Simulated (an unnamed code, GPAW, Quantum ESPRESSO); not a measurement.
# Li2HfF6: valence-band photoemission, part 4 of 7

Aim: the valence spectrum of Li2HfF6 from He I to hard X-rays, and which orbitals make each feature.

unnamed code, Quantum ESPRESSO 7.5 and GPAW 26.7.0; DFT, PBEsol, plane-wave PAW, default files, scalar-relativistic (the session's first sound run).

So far. Step 4 (With LDA): At this level the gap is 7.43 eV on the path. Step 5 (Quantum ESPRESSO: self-consistent run): At this level the gap is 7.52 eV on the k-mesh of the self-consistent run, which can miss the band edges.

### 6. Quantum ESPRESSO: denser mesh

Level of this step: DFT, PBEsol, plane waves, ultrasoft GBRV pseudopotentials, scalar-relativistic (Quantum ESPRESSO).

The levels for the density of states are solved on the fixed potential, without another SCF cycle.

nscf.in reads:

```
&control
  calculation = 'nscf'
  prefix = 'pes'
  outdir = './tmp'
  pseudo_dir = './pp'
  verbosity = 'high'
/
&system
  ibrav = 0
  nat = 9
  ntyp = 3
  ecutwfc = 40.0
  ecutrho = 200.0
  occupations = 'smearing'
  nbnd = 52
  smearing = 'fd'
  degauss = 0.00147
/
&electrons
  conv_thr = 9e-09
  mixing_beta = 0.5
  electron_maxstep = 120
  diago_full_acc = .true.
/
ATOMIC_SPECIES
Hf 178.4900 hf_pbesol_v1.uspp.F.UPF
F 18.9984 f_pbesol_v1.4.uspp.F.UPF
Li 6.9400 li_pbesol_v1.4.uspp.F.UPF
CELL_PARAMETERS angstrom
 4.974800000 0.000000000 0.000000000
 -2.487400000 4.308303179 0.000000000
 0.000000000 0.000000000 4.644900000
ATOMIC_POSITIONS crystal
Hf 0.000000000 0.000000000 0.000000000
F 0.000000000 0.672200000 0.744600000
F 0.327800000 0.327800000 0.744600000
F 0.672200000 0.000000000 0.744600000
F 0.327800000 0.000000000 0.255400000
F 0.672200000 0.672200000 0.255400000
F 0.000000000 0.327800000 0.255400000
Li 0.666666667 0.333333333 0.500000000
Li 0.333333333 0.666666667 0.500000000
K_POINTS automatic
12 12 8 0 0 0
```

On the command line:

```console
> OMP_NUM_THREADS=1 mpirun -n 2 pw.x -nk 2 -in nscf.in > nscf.out
```

What it wrote:

```text
[banner, memory and clock lines left out]
Program PWSCF v.7.5 starts

          URL

     Atomic positions and unit cell read from directory:
     ./tmp/pes.save/

     Message from routine setup:
     using ibrav=0 with symmetry is DISCOURAGED, use correct ibrav instead

     G-vector sticks info

     bravais-lattice index     =            0
     lattice parameter (alat)  =       9.4010  a.u.
     unit-cell volume          =     671.8230 (a.u.)^3
     number of atoms/cell      =            9
     number of atomic types    =            3
     number of electrons       =        60.00
     number of Kohn-Sham states=           52
     kinetic-energy cutoff     =      40.0000  Ry
     charge density cutoff     =     200.0000  Ry
     Exchange-correlation= SLA  PW   PSX  PSC
                           (   1   4  10   8   0   0   0)

     celldm(1)=   9.401010  celldm(2)=   0.000000  celldm(3)=   0.000000
     celldm(4)=   0.000000  celldm(5)=   0.000000  celldm(6)=   0.000000

     crystal axes: (cart. coord. in units of alat)
               a(1) = (   1.000000   0.000000   0.000000 )
               a(2) = (  -0.500000   0.866025   0.000000 )
               a(3) = (   0.000000   0.000000   0.933686 )

     reciprocal axes: (cart. coord. in units 2 pi/alat)
               b(1) = (  1.000000  0.577350 -0.000000 )
               b(2) = (  0.000000  1.154701  0.000000 )
               b(3) = (  0.000000 -0.000000  1.071024 )

     PseudoPot. # 1 for Hf read from file:
     ./pp/hf_pbesol_v1.uspp.F.UPF
     Pseudo is Ultrasoft + core correction, Zval = 12.0
     Generated by new atomic code, or converted to UPF format
     Using radial grid of  921 points,  8 beta functions with:
                l(1) =   0
                l(2) =   0
                l(3) =   0
                l(4) =   1
                l(5) =   1
                l(6) =   2
                l(7) =   2
                l(8) =   3
     Q(r) pseudized with  6 coefficients,  rinner =    1.200   1.200   1.200
                                                       1.200   1.200   1.200
                                                       1.200

     PseudoPot. # 2 for F  read from file:
     ./pp/f_pbesol_v1.4.uspp.F.UPF
     Pseudo is Ultrasoft, Zval =  7.0
     Generated by new atomic code, or converted to UPF format
     Using radial grid of  799 points,  4 beta functions with:
                l(1) =   0
                l(2) =   0
                l(3) =   1
                l(4) =   1
     Q(r) pseudized with  8 coefficients,  rinner =    0.950   0.950   0.950

     PseudoPot. # 3 for Li read from file:
     ./pp/li_pbesol_v1.4.uspp.F.UPF
     Pseudo is Ultrasoft, Zval =  3.0
     Generated by new atomic code, or converted to UPF format
     Using radial grid of  751 points,  5 beta functions with:
                l(1) =   0
                l(2) =   0
                l(3) =   0
                l(4) =   1
                l(5) =   1
     Q(r) pseudized with 10 coefficients,  rinner =    1.150   1.150   1.150

     atomic species   valence    mass     pseudopotential
     Hf               12.00   178.49000     Hf( 1.00)
     F                 7.00    18.99840     F ( 1.00)
     Li                3.00     6.94000     Li( 1.00)

     12 Sym. Ops., with inversion, found

                                    s                        frac. trans.

      isym =  1     identity

 cryst.   s( 1) = (     1          0          0      )
                  (     0          1          0      )
                  (     0          0          1      )

 cart.    s( 1) = (  1.0000000  0.0000000  0.0000000 )
                  (  0.0000000  1.0000000  0.0000000 )
                  (  0.0000000  0.0000000  1.0000000 )

      isym =  2     180 deg rotation - cart. axis [0,1,0]

 cryst.   s( 2) = (    -1          0          0      )
                  (     1          1          0      )
                  (     0          0         -1      )

 cart.    s( 2) = ( -1.0000000  0.0000000  0.0000000 )
                  (  0.0000000  1.0000000  0.0000000 )
                  (  0.0000000  0.0000000 -1.0000000 )

      isym =  3     120 deg rotation - cryst. axis [0,0,1]

 cryst.   s( 3) = (     0          1          0      )
                  (    -1         -1          0      )
                  (     0          0          1      )

 cart.    s( 3) = ( -0.5000000 -0.8660254  0.0000000 )
                  (  0.8660254 -0.5000000  0.0000000 )
                  (  0.0000000  0.0000000  1.0000000 )

      isym =  4     120 deg rotation - cryst. axis [0,0,-1]

 cryst.   s( 4) = (    -1         -1          0      )
                  (     1          0          0      )
                  (     0          0          1      )

 cart.    s( 4) = ( -0.5000000  0.8660254  0.0000000 )
                  ( -0.8660254 -0.5000000  0.0000000 )
                  (  0.0000000  0.0000000  1.0000000 )

      isym =  5     180 deg rotation - cryst. axis [1,-1,0]

 cryst.   s( 5) = (     0         -1          0      )
[...]
cart.    s( 5) = (  0.5000000 -0.8660254  0.0000000 )
[...]
isym =  6     180 deg rotation - cryst. axis [2,1,0]

 cryst.   s( 6) = (     1          1          0      )
[...]
cart.    s( 6) = (  0.5000000  0.8660254  0.0000000 )
[...]
isym =  7     inversion

 cryst.   s( 7) = (    -1          0          0      )
[...]
cart.    s( 7) = ( -1.0000000  0.0000000  0.0000000 )
[...]
isym =  8     inv. 180 deg rotation - cart. axis [0,1,0]

 cryst.   s( 8) = (     1          0          0      )
[...]
cart.    s( 8) = (  1.0000000  0.0000000  0.0000000 )
[...]
isym =  9     inv. 120 deg rotation - cryst. axis [0,0,1]

 cryst.   s( 9) = (     0         -1          0      )
[...]
cart.    s( 9) = (  0.5000000  0.8660254  0.0000000 )
[...]
isym = 10     inv. 120 deg rotation - cryst. axis [0,0,-1]

 cryst.   s(10) = (     1          1          0      )
[...]
cart.    s(10) = (  0.5000000 -0.8660254  0.0000000 )
[...]
isym = 11     inv. 180 deg rotation - cryst. axis [1,-1,0]

 cryst.   s(11) = (     0          1          0      )
                  (     1          0          0      )
                  (     0          0          1      )

 cart.    s(11) = ( -0.5000000  0.8660254  0.0000000 )
                  (  0.8660254  0.5000000  0.0000000 )
                  (  0.0000000  0.0000000  1.0000000 )

      isym = 12     inv. 180 deg rotation - cryst. axis [2,1,0]

 cryst.   s(12) = (    -1         -1          0      )
[...]
Computing kpt #:    61  of    66 on this pool

     Computing kpt #:    62  of    66 on this pool

     Computing kpt #:    63  of    66 on this pool

     Computing kpt #:    64  of    66 on this pool

     Computing kpt #:    65  of    66 on this pool

     Computing kpt #:    66  of    66 on this pool

     ethr =  1.50E-11,  avg # of iterations = 34.4

     End of band structure calculation

          k = 0.0000 0.0000 0.0000 (  2873 PWs)   bands (ev):

   -57.1571 -38.1743 -38.1476 -26.0817 -26.0792 -26.0792 -18.3894 -17.8967
   -17.8967 -17.3648 -17.2926 -17.2926  -1.3918  -1.3918  -1.2746  -0.7776
     0.0862   0.1310   0.1310   0.3395   0.3395   0.7202   0.7282   0.8129
     0.8129   1.4568   1.4568   1.6449   1.6449   1.7244   9.5697   9.5766
     9.5766   9.9595  13.2151  13.2151  14.6009  16.8372  16.8372  17.2874
    17.2874  17.2940  18.1265  18.9320  19.6280  20.6798  20.6798  21.3119
    21.5492  21.7153  21.7153  21.9610

     occupation numbers
     1.0000   1.0000   1.0000   1.0000   1.0000   1.0000   1.0000   1.0000
     1.0000   1.0000   1.0000   1.0000   1.0000   1.0000   1.0000   1.0000
     1.0000   1.0000   1.0000   1.0000   1.0000   1.0000   1.0000   1.0000
     1.0000   1.0000   1.0000   1.0000   1.0000   1.0000   0.0000   0.0000
     0.0000   0.0000   0.0000   0.0000   0.0000   0.0000   0.0000   0.0000
     0.0000   0.0000   0.0000   0.0000   0.0000   0.0000   0.0000   0.0000
     0.0000   0.0000   0.0000   0.0000

          k = 0.0000 0.0000 0.1339 (  2885 PWs)   bands (ev):

   -57.1571 -38.1743 -38.1476 -26.0835 -26.0789 -26.0789 -18.3613 -17.8986
   -17.8986 -17.3942 -17.2920 -17.2920  -1.3326  -1.3326  -1.1926  -0.7260
    -0.0815  -0.0815   0.1033   0.3822   0.3822   0.6700   0.7070   0.8943
     0.8943   1.4975   1.4975   1.5860   1.6410   1.6410   9.5657   9.5657
[...]
21.5760  21.5760  21.6172  23.0570

     occupation numbers
[...]
0.0000   0.0000   0.0000   0.0000

          k = 0.0000 0.0000 0.2678 (  2868 PWs)   bands (ev):

[...]
21.2860  21.2860  21.8482  23.6334

     occupation numbers
[...]
0.0000   0.0000   0.0000   0.0000

          k = 0.0000 0.0000 0.4016 (  2886 PWs)   bands (ev):

[...]
21.0434  21.0434  22.2295  22.7284

     occupation numbers
[...]
0.0000   0.0000   0.0000   0.0000

          k = 0.0000 0.0000-0.5355 (  2862 PWs)   bands (ev):

[...]
20.9536  21.0698  21.6917  22.4558

     occupation numbers
[...]
0.0000   0.0000   0.0000   0.0000

          k = 0.0000 0.0962 0.0000 (  2865 PWs)   bands (ev):

[...]
21.5631  21.7292  21.8930  21.9486

     occupation numbers
[...]
0.0000   0.0000   0.0000   0.0000

          k = 0.0000 0.0962 0.1339 (  2875 PWs)   bands (ev):

[...]
21.6210  21.6476  21.7916  23.0041

     occupation numbers
[...]
0.0000   0.0000   0.0000   0.0000

          k = 0.0000 0.0962 0.2678 (  2890 PWs)   bands (ev):

[...]
21.3981  21.5273  21.8672  23.6561

     occupation numbers
[...]
0.0000   0.0000   0.0000   0.0000

          k = 0.0000 0.0962 0.4016 (  2890 PWs)   bands (ev):

[...]
occupation numbers
[...]
k = 0.0000 0.0962-0.5355 (  2890 PWs)   bands (ev):

[...]
occupation numbers
[...]
k = 0.0000 0.1925 0.0000 (  2867 PWs)   bands (ev):

[...]
occupation numbers
[...]
k = 0.0000 0.1925 0.1339 (  2870 PWs)   bands (ev):

[...]
occupation numbers
[...]
k = 0.0000 0.1925 0.2678 (  2890 PWs)   bands (ev):

[...]
occupation numbers
[...]
k = 0.0000 0.1925 0.4016 (  2894 PWs)   bands (ev):

[...]
occupation numbers
[...]
k = 0.0000 0.1925-0.5355 (  2896 PWs)   bands (ev):

[...]
occupation numbers
[...]
k = 0.0000 0.2887 0.0000 (  2876 PWs)   bands (ev):

[...]
occupation numbers
[...]
k = 0.0000 0.2887 0.1339 (  2873 PWs)   bands (ev):

[...]
k = 0.0000 0.2887 0.2678 (  2877 PWs)   bands (ev):

[...]
k = 0.0000 0.2887 0.4016 (  2892 PWs)   bands (ev):

[...]
k = 0.0000 0.2887-0.5355 (  2888 PWs)   bands (ev):

[...]
k = 0.0000 0.3849-0.5355 (  2870 PWs)   bands (ev):

[...]
k = 0.0000 0.4811-0.5355 (  2864 PWs)   bands (ev):

[...]
k = 0.0000-0.5774 0.0000 (  2846 PWs)   bands (ev):

[...]
k = 0.0000-0.5774 0.1339 (  2846 PWs)   bands (ev):

[...]
k = 0.0000-0.5774 0.2678 (  2862 PWs)   bands (ev):

[...]
k = 0.0000-0.5774 0.4016 (  2882 PWs)   bands (ev):

[...]
k = 0.0000-0.5774-0.5355 (  2876 PWs)   bands (ev):

[...]
k = 0.0833 0.1443-0.5355 (  2880 PWs)   bands (ev):

[...]
k = 0.0833 0.2406-0.5355 (  2892 PWs)   bands (ev):

[...]
k = 0.0833 0.3368-0.5355 (  2882 PWs)   bands (ev):

[...]
k = 0.0833 0.4330-0.5355 (  2868 PWs)   bands (ev):

[...]
k = 0.0833 0.5292-0.5355 (  2860 PWs)   bands (ev):

[...]
k = 0.1667 0.2887-0.5355 (  2884 PWs)   bands (ev):

[...]
k = 0.1667 0.3849 0.1339 (  2868 PWs)   bands (ev):

[...]
k = 0.1667 0.3849 0.2678 (  2863 PWs)   bands (ev):

[...]
occupation numbers
[...]
k = 0.1667 0.3849 0.4016 (  2871 PWs)   bands (ev):

[...]
occupation numbers
[...]
k = 0.1667 0.3849-0.5355 (  2862 PWs)   bands (ev):

[...]
occupation numbers
[...]
k = 0.1667 0.4811 0.0000 (  2873 PWs)   bands (ev):

[...]
occupation numbers
[...]
k = 0.1667 0.4811 0.1339 (  2871 PWs)   bands (ev):

[...]
21.5113  22.1413  22.5023  23.0654

     occupation numbers
[...]
0.0000   0.0000   0.0000   0.0000

          k = 0.1667 0.4811 0.2678 (  2860 PWs)   bands (ev):

[...]
21.8125  22.1771  22.6835  23.7513

     occupation numbers
[...]
0.0000   0.0000   0.0000   0.0000

          k = 0.1667 0.4811 0.4016 (  2866 PWs)   bands (ev):

[...]
21.9241  22.2856  22.6404  23.3334

     occupation numbers
[...]
0.0000   0.0000   0.0000   0.0000

          k = 0.1667 0.4811-0.5355 (  2856 PWs)   bands (ev):

[...]
21.2967  22.2214  22.4203  23.0401

     occupation numbers
[...]
1.0000   1.0000   1.0000   1.0000   1.0000   1.0000   1.0000   1.0000
     1.0000   1.0000   1.0000   1.0000   1.0000   1.0000   1.0000   1.0000
     1.0000   1.0000   1.0000   1.0000   1.0000   1.0000   0.0000   0.0000
     0.0000   0.0000   0.0000   0.0000   0.0000   0.0000   0.0000   0.0000
     0.0000   0.0000   0.0000   0.0000   0.0000   0.0000   0.0000   0.0000
     0.0000   0.0000   0.0000   0.0000

          k = 0.1667 0.5774 0.0000 (  2862 PWs)   bands (ev):

   -57.1571 -38.1642 -38.1577 -26.0904 -26.0849 -26.0780 -18.1358 -17.8942
   -17.8669 -17.5573 -17.4395 -17.2468  -1.2217  -0.8191  -0.7782  -0.7216
    -0.2442  -0.1963   0.0038   0.0546   0.3212   0.5358   0.6475   0.9388
     1.0580   1.1695   1.42
```

Numbers from this step:

```
Fermi energy : 4.248 eV
```

(Continued in part 5 of 7.)

[Logs are printed without paths, hosts, clocks, repeated set-up lines and the standing remarks that a program may print on its own settings, such as how far it seeks lower states.]

[Hosts, paths, dates, database ids (printed as entryN), source tags and the programs' standing remarks are cut or masked in the printed files.]

[Maps of the electrostatic potential energy from the unnamed code leave out the sawtooth potential of an applied field or a dipole correction, so their vacuum need not be flat; work functions include it.]

[Peak lists hold at most the 14 tallest peaks of each spectrum; further lines can be left out.]
